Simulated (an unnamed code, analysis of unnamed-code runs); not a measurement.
# MgO (Fm-3m):V_O (F centre), energy along the line between two charge states (+1/0), part 2 of 2

How strongly does a change of charge at V_O (F centre) couple to the lattice of MgO (Fm-3m)? We take a cell of 54 host atoms with 1 O taken out, with the states relaxed beforehand.

unnamed code; plane-wave PAW DFT, PBEsol; two charge states of a defect supercell on the line between their minima, with what follows for optical transitions and capture.

So far. Step 3 (The two energy curves): On a common scale the upper curve is charge +1 with an electron at the conduction bottom, so its minimum is set 2.52 eV (gap less level) over that of charge 0. Step 4 (Analysis of the line): ΔQ = 1.071 amu½ Å, ΔR = 0.226 Å, so the mode's mass is 22.4 amu.

**6. Orbitals for the electron–phonon coupling**

Level of this step: plane-wave DFT on norm-conserving files, PBEsol; tight single point of a defect supercell with an export of orbitals (unnamed code).

The coupling needs overlaps of orbitals at neighbouring structures, which the program takes from norm-conserving runs with a tight threshold. They are made at the minimum of charge 0, the less charged state, and at four steps along the line, two short and two twice as long. The cutoff is set under the files' recommended 1143 eV to save time; its effect on the coupling is not tested here.

The input cc1.nc0/input.yaml has the atoms of cc1.q0.l0/input.yaml; these sections differ:

```yaml
crystal:
  symmetry: { detect: false }
basis:
  xc_grid: 2
  ecutwfc: 820
hamiltonian:
  xc: pbesol
  pseudopotentials: { kind: nc }
scf:
  occupations: { method: fermi_dirac, width: 0.01 }
  max_iter: 120
  lower_state_search: "off"
  n_extra_bands: 74
  convergence: { dr2_threshold: "1.0e-12 eV" }
output:
  orbitals: { bands: [v30, c30], seedname: "../cc1.nc0" }
  eigenstates: { localisation: true }
checkpoint:
  write: "../cc1.nc0.run"
  compress: false
  write_wavefunctions: true
  write_every: 100000
```

Left out against it: crystal.host.

The run is started by

```bash
$ dft run input.yaml --threads 4 --pin off --max-ram 7536MiB --backend cpu --events-out ev --progress --plain --runs-dir out
```

Numbers of over 12 decimals in the logs are rounded to 6 here.

Output:

```text
[...]
Warning: basis.ecutwfc = 820 eV is below the records' recommended 1142.878222 eV, and the density's cutoff is lower with it unless basis.ecutrho_ratio is high enough to keep the records' density cutoff: compare with a run at a higher cutoff
[...]
Crystal: 53 atoms, lattice volume = 505.257 Å³
Basis set: ecut = 820 eV, 26813 PW (Γ), exchange–correlation on 180×180×180 points (8 copies of the dense FFT grid, shifted against one another)
Bands: 287, of which v1, the nominal top of the filled ones, is band 213 counted from 1 (212 counted from 0)
Symmetry: 1 space group operations
k-points: 1
[...]
SCF iter   1: F=—  HF=-55308.361996 eV  |F-HF|=—  |Δ(HF+E_count)|=         —  Δρ=8.86e-2  dr2=1.80e1  ethr=3.10e-3  ⟨swp⟩=6.0  Hψ=1132  notcnv=0  defer=17
[...]
SCF iter  14: F=-55301.078520 eV  HF=-55301.078520 eV  |F-HF|=7.28e-12  |Δ(HF+E_count)|=  1.46e-11  Δρ=8.09e-9  dr2=2.39e-13  ethr=1.00e-12  ⟨swp⟩=2.0  Hψ=609  notcnv=0
Converged-ψ floor refinement (derivative, response, wavefunction or occupation consumer): ⟨swp⟩=8.0  Hψ=927  notcnv=0
SCF 1 converged in 14 iterations: F = -55301.078520 eV  dr2 = 2.39e-13
SCF converged after 14 iterations
Free energy (F): -55301.078520 eV
[...]
Internal energy: -55301.078520 eV  (E = F + TS)
E sigma→0 (E₀):  -55301.078520 eV
Fermi energy:    11.429432 eV
[...]
--- Band table (eV) ---
[...]
```

It took 12 s on 4 threads of Intel Xeon Platinum 8488C (Sapphire Rapids), shared host; peak memory 1.4 GiB; 36 s of CPU time.

Levels next to the filling edge (bands from 0):

```
spin  band  energy (eV)  occupation  spread over (atoms)
both   207        7.359        2.00                 15.2
both   208        7.359        2.00                 15.2
both   209        7.785        2.00                 27.4
both   210        7.785        2.00                 27.4
both   211        7.785        2.00                 27.5
both   212        9.901        2.00                 13.0
both   213       12.958        0.00                 51.6
both   214       14.650        0.00                 18.6
both   215       14.651        0.00                 17.7
both   216       14.651        0.00                 18.4
both   217       15.376        0.00                 36.2
```

The displaced runs:

```
Q (amu½ Å)    outcome  energy less the first (meV)  time
   -0.3974  converged                        62.13  11 s
   -0.1987  converged                        15.67  11 s
    0.1987  converged                        14.34  12 s
    0.3974  converged                        57.84  14 s
```

**7. The coupling**

The slope of the matrix element between the defect level and the band-edge states, along the line, is the coupling that drives capture.

Input file cc1.yaml:

```yaml
reference: cc1.nc0.orbitals
displaced: [cc1.nc1.orbitals, cc1.nc2.orbitals, cc1.nc3.orbitals, cc1.nc4.orbitals]
states: [v8, c8]
```

The run is started by

```bash
$ dft overlap-orbitals cc1.yaml
```

Output:

```text
5 exports of 60 bands, 1 k-points, 1 spin channels
  cc1.nc1.orbitals: displacement 0.0840 Å, of one atom 0.0300 Å at most, of the centre of mass 0.0000 Å (removed); Q -0.39743 amu^1/2 Å
[...]
electron–phonon couplings W at the reference, in eV/(amu^1/2 Å), by a polynomial of degree 3 in Q (geometries fitted: 4); the fit error is an estimate, the difference from a quadratic fit; collinearity error 1.6e-8
k-point 0 (0.0000, 0.0000, 0.0000)
  state  energy (eV)  occupation  completeness       dE/dQ
  v9          7.3446      2.0000      0.999508     0.02019
  v8          7.3447      2.0000      0.999508     0.02023
  v7          7.3587      2.0000      0.996786    -0.09759
  v6          7.3587      2.0000      0.996786    -0.09696
  v5          7.3587      2.0000      0.996786    -0.09693
  v4          7.7846      2.0000      0.999672    -0.07759
  v3          7.7846      2.0000      0.999672    -0.07759
  v2          7.7846      2.0000      0.999672    -0.07758
  v1          9.9009      2.0000      0.998776     0.80755
  c1         12.9579      0.0000      0.999631     0.00242
  c2         14.6505      0.0000      0.999017     0.50353
  c3         14.6506      0.0000      0.999017     0.50361
  c4         14.6506      0.0000      0.999017     0.50370
  c5         15.3758      0.0000      0.999920    -0.14238
  c6         15.3827      0.0000      0.998878    -0.03343
  c7         15.3827      0.0000      0.998878    -0.03341
  c8         15.3827      0.0000      0.998878    -0.03264
  pair         difference (eV)         |W| |W corrected|   fit error   |W| (eV per Å of the norm)  derivative coupling of corrected W (1/(amu^1/2 Å))
  v1 c1                 3.0570    0.283007      0.285234    0.000827                     1.338710             0.093306
[...]
c5 c8                 0.0070    0.000293      0.000293    0.000003                     0.001385             0.042020
[...]
v9 v7                 0.0141    0.000143      0.000143    0.000001                     0.000675             0.010156
[...]
largest fit error between levels: 0.000827 eV/(amu^1/2 Å)
written to cc1.orbital_overlaps
```

It took 0.24 s on 4 threads.

W = d⟨defect|H|band⟩/dQ in eV amu⁻½ Å⁻¹, root mean square over the states named: the first spread-out states under and over the defect level, with partners within 0.06 eV, five at most; they need not be the host's band edges:

```
 carrier  spin  defect level  edge states     |W|  |W| with the projectors' correction  fit error  slope of the defect level (same unit)
    hole  both            v1     v2 v3 v4  1.1e-5                               1.2e-5     2.7e-8                                  0.808
electron  both            v1           c1   0.283                                0.285     8.3e-4                                  0.808
```

**8. Masses of the carriers**

A charged centre draws or repels the carrier, by a factor that depends on its mass.

Input file masses/input.yaml:

```yaml
crystal:
  lattice:
    - [0.0, 2.1072019, 2.1072019]
    - [2.1072019, 0.0, 2.1072019]
    - [2.1072019, 2.1072019, 0.0]
  atoms:
    - { symbol: Mg, position: [0.0, 0.0, 0.0] }
    - { symbol: O, position: [0.5, 0.5, 0.5] }
basis:
  ecutwfc: 420
  xc_grid: 2
hamiltonian:
  xc: pbesol
kpoints:
  mp_grid: { grid: [11, 11, 11] }
scf:
  occupations: { method: fixed }
  n_extra_bands: 6
  self_checks: high
output:
  eigenstates:
    kpoints:
      - [0.0, 0.0, 0.0]
      - [0.0, 0.01006115, 0.01006115]
      - [0.0, -0.01006115, -0.01006115]
      - [0.01006115, 0.0, 0.01006115]
      - [-0.01006115, 0.0, -0.01006115]
      - [0.01006115, 0.01006115, 0.0]
      - [-0.01006115, -0.01006115, 0.0]
      - [0.0, 0.0, 0.0]
      - [0.0, 0.01006115, 0.01006115]
      - [0.0, -0.01006115, -0.01006115]
      - [0.01006115, 0.0, 0.01006115]
      - [-0.01006115, 0.0, -0.01006115]
      - [0.01006115, 0.01006115, 0.0]
      - [-0.01006115, -0.01006115, 0.0]
checkpoint:
  read: "../edges.run"
```

The run is started by

```bash
$ dft run input.yaml --threads 4 --pin off --max-ram 7536MiB --backend cpu --events-out ev --progress --plain --runs-dir out
```

Output:

```text
[...]
Crystal: 2 atoms, lattice volume = 18.713 Å³
Basis set: ecut = 420 eV, 339 PW (Γ), exchange–correlation on 40×40×40 points (8 copies of the dense FFT grid, shifted against one another)
Bands: 14, of which v1, the nominal top of the filled ones, is band 8 counted from 1 (7 counted from 0)
Symmetry: 48 space group operations
[...]
k-points: 56 of 1331
[...]
SCF 1 converged in 2 iterations: F = -2475.871349 eV  dr2 = 5.99e-11
[...]
NSCF: frozen V_eff on 14 k-points
SCF converged after 2 iterations
Free energy (F): -2475.871349 eV
[...]
Internal energy: -2475.871349 eV  (E = F + TS)
E sigma→0 (E₀):  -2475.871349 eV
Fermi energy:    7.992899 eV
[...]
--- Band table (eV; the first three rows and the last of 56) ---
[...]
[... further k-points left out ...]
```

Elapsed: 0.5 s, on 4 threads; peak memory 0.3 GiB.

Second differences of the edge levels at 0.03 Å⁻¹, averaged as inverse masses over directions and degenerate bands, give 0.34 mₑ for electrons and 0.84 mₑ for holes (no spin–orbit coupling). They enter the Sommerfeld factor and the thermal velocity alone.

**9. Capture of an electron, charge +1 to 0**

The curves, the energy released (gap less level) and the coupling give the rate of capture by emission of many phonons. The lines are broadened by 0.8 of the final state's quantum from a parabola through all points (the command fits its own curves, starred points included); the degeneracy counts equivalent final structures from the two point groups; the ions beyond the cell enter as one more mode, at the host's longitudinal optical energy from its linear-response run.

Input file cc1.electron.yaml:

```yaml
curves:
  runs:
    initial: [cc1.qp1_M1.lm1.run, cc1.qp1_M1.lm0.5.run, cc1.qp1_M1.l0.run, cc1.qp1_M1.l0.25.run, cc1.qp1_M1.l0.5.run, cc1.qp1_M1.l0.75.run, cc1.qp1_M1.l1.run, cc1.qp1_M1.l1.5.run, cc1.qp1_M1.l2.run]
    final: [cc1.q0.lm1.run, cc1.q0.lm0.5.run, cc1.q0.l0.run, cc1.q0.l0.25.run, cc1.q0.l0.5.run, cc1.q0.l0.75.run, cc1.q0.l1.run, cc1.q0.l1.5.run, cc1.q0.l2.run]
    polar_host:
      electronic_epsilon: 3.25
      static_epsilon: 10.37
      phonon_energy: "85.8 meV"
energy_released: "2.516 eV"
coupling: 0.285
coupling_at: final
degeneracy: 1
carrier:
  effective_mass: 0.341
  charge_ratio: -1
  epsilon: 10.37
temperatures: [150, 200, 300, 500, 600, 700]
broadening: "42.8 meV"
```

The run is started by

```bash
$ dft capture-carriers cc1.electron.yaml
```

Output:

```text
initial          Q = 1.0755 u^1/2 Å, phonon energy 0.05902 eV, fitted to 0.00193 eV r.m.s.
final            Q = 0.0273 u^1/2 Å, phonon energy 0.05378 eV, fitted to 0.01410 eV r.m.s.
crossing         none
off the line     0.0008 u^1/2 Å at the most
beyond the cell  phonon energy 0.08580 eV, Huang–Rhys factor 6.4287, in the rates and not in the crossing
volume           505.26 Å^3
   T (K)   rate (1/s)   Sommerfeld   C (cm^3/s)     σ (cm^2)
   150.0     6.2875e9     1.2956e1   4.1159e-11   2.9103e-18
   200.0     7.1983e9     1.1224e1   4.0822e-11   2.4997e-18
   300.0    1.2363e10     9.1744e0   5.7310e-11   2.8654e-18
   500.0    5.8402e10     7.1317e0   2.1044e-10   8.1502e-18
   600.0    1.2676e11     6.5251e0   4.1790e-10   1.4775e-17
   700.0    2.5893e11     6.0561e0   7.9230e-10   2.5933e-17
note: cc1.qp1_M1.l1.run: stability_check_not_made
```

Wall time 0.55 s (4 threads).

The same call with one choice changed, at 300 K:

```
                                                      change  C (cm³/s)  ratio to the first
                                                        none   5.73e-11                   1
the coupling taken at the initial minimum (wrong on purpose)   7.91e-12                0.14
                           a broadening of 0.5 phonon quanta   5.24e-11                0.91
        a broadening of 0.1 phonon quanta (wrong on purpose)   5.02e-11                0.88
```

**10. Capture of a hole, charge 0 to +1**

The curves, the energy released (the level) and the coupling give the rate of capture by emission of many phonons. The lines are broadened by 0.8 of the final state's quantum from a parabola through all points (the command fits its own curves, starred points included); the degeneracy counts equivalent final structures from the two point groups; the ions beyond the cell enter as one more mode, at the host's longitudinal optical energy from its linear-response run.

Input file cc1.hole.yaml:

```yaml
curves:
  runs:
    initial: [cc1.q0.lm1.run, cc1.q0.lm0.5.run, cc1.q0.l0.run, cc1.q0.l0.25.run, cc1.q0.l0.5.run, cc1.q0.l0.75.run, cc1.q0.l1.run, cc1.q0.l1.5.run, cc1.q0.l2.run]
    final: [cc1.qp1_M1.lm1.run, cc1.qp1_M1.lm0.5.run, cc1.qp1_M1.l0.run, cc1.qp1_M1.l0.25.run, cc1.qp1_M1.l0.5.run, cc1.qp1_M1.l0.75.run, cc1.qp1_M1.l1.run, cc1.qp1_M1.l1.5.run, cc1.qp1_M1.l2.run]
    polar_host:
      electronic_epsilon: 3.25
      static_epsilon: 10.37
      phonon_energy: "85.8 meV"
energy_released: "2.053 eV"
coupling: 1.23e-05
coupling_at: initial
degeneracy: 1
carrier:
  effective_mass: 0.839
  charge_ratio: 0
  epsilon: 10.37
temperatures: [200, 250, 300, 400, 500, 600]
broadening: "47.3 meV"
```

The run is started by

```bash
$ dft capture-carriers cc1.hole.yaml
```

Output:

```text
initial          Q = 1.0439 u^1/2 Å, phonon energy 0.05378 eV, fitted to 0.01410 eV r.m.s.
final            Q = -0.0043 u^1/2 Å, phonon energy 0.05902 eV, fitted to 0.00193 eV r.m.s.
crossing         Q = 2.6592 u^1/2 Å, 0.9027 eV over the initial minimum, past the computed points
off the line     0.0008 u^1/2 Å at the most
[...]
volume           505.26 Å^3
   T (K)   rate (1/s)   Sommerfeld   C (cm^3/s)     σ (cm^2)
   200.0     2.0610e3     1.0000e0   1.0413e-18   1.0002e-25
   250.0     2.5410e3     1.0000e0   1.2839e-18   1.1030e-25
   300.0     3.2449e3     1.0000e0   1.6395e-18   1.2858e-25
   400.0     5.4284e3     1.0000e0   2.7427e-18   1.8629e-25
   500.0     8.7703e3     1.0000e0   4.4313e-18   2.6919e-25
   600.0     1.3296e4     1.0000e0   6.7178e-18   3.7254e-25
note: cc1.qp1_M1.l1.run: stability_check_not_made
```

It took 0.57 s on 4 threads.

**11. What came out**

| Property | Result |
| --- | --- |
| level (plus 1/0) above the valence top | 2.05 eV |
| ΔQ | 1.07 amu½ Å |
| relaxation energy of charge plus 1 | 0.48 eV |
| relaxation energy of charge 0 | 0.41 eV |
| effective phonon of charge 0 | 54 meV |
| Huang–Rhys factor of charge 0 | 7.6 |
| vertical level, plus 1 to 0 | 2.95 eV above the valence top |
| vertical level, 0 to plus 1 | 1.07 eV above the valence top |
| coupling to the filled band states v2 v3 v4 | 1.2e-5 eV amu⁻½ Å⁻¹ |
| coupling to the empty band states c1 | 0.29 eV amu⁻½ Å⁻¹ |

A change of charge +1/0 moves the atoms by ΔQ = 1.07 amu½ Å and the cell's lattice takes up 0.48 eV (charge +1) and 0.41 eV (charge 0). From the lower to the upper state's minimum the largest moves are about 0.08 Å, by 6 Mg atoms, 2.1 Å from the defect's centre. From the cell's curves alone, an electron falling from the conduction bottom emits at 2.11 eV, and lifting it back takes 2.99 eV. For +1 to 0, the corrected one-particle levels (2.33 and 3.75 eV) miss the vertical level from total energies (2.95 eV) by up to 0.79 eV; PBEsol's curvature in the occupation and the error of the finite-size corrections both go into that miss. For 0 to +1, the corrected one-particle levels (2.01 and 0.32 eV) miss the vertical level from total energies (1.07 eV) by up to 0.95 eV; PBEsol's curvature in the occupation and the error of the finite-size corrections both go into that miss. With the corrections the emission is 1.62 eV, not 2.11: the difference comes from what the ions beyond the cell would take up later and the corrections and alignments at the two structures. The electron coefficient changes by a factor of 0.91 with a broadening of 0.5 phonon quanta. Capture of an electron releases 2.52 eV; the fitted curves don't cross (the host's polar mode, which takes up energy too, isn't in these curves), and C is 5.7e-11 cm³/s at 300 K: weak for a trap, but above radiative capture (about 1e-13 cm³/s). Along this line the defect level barely couples to the filled band states taken, so the printed hole coefficient (1.6e-18 cm³/s at 300 K) isn't taken as a result: other states of the band, or modes off this line, can couple more. The band states that the cell holds at the zone centre lie 0.60 eV farther apart than the gap, either because an edge doesn't fold onto this point or because the defect and the small cell push them apart; a coupling or rate may be that of a state off the edge. One coordinate stands for all modes. Where the curves cross high up or not at all, a rate falls steeply with the energy released, so the functional's gap error can move it by orders of magnitude. Ions beyond the cell can't answer the change of charge, so relaxation energies and S on the line, which come from uncorrected cell energies, are too small in ionic hosts, in small cells by a factor that can pass two. The runs told in this session's steps took 2.6 min of wall time together, on 4 threads. What this leaves open: sampling at the zone centre alone can move energies of charged and open-shell states by tenths of an eV or more in cells of this size; the images are only 8.9 Å apart; PBEsol makes the gap too small and tends to spread out bound carriers.

[Logs are printed without paths, hosts, clocks, repeated set-up lines and the standing remarks that a program may print on its own settings, such as how far it seeks lower states.]

[Hosts, paths, dates, database ids (printed as entryN), source tags and the programs' standing remarks are cut or masked in the printed files.]

[For some hosts the program warned that the k-mesh of the response run may be too coarse for force constants and the static dielectric constant; such warnings are not shown here.]
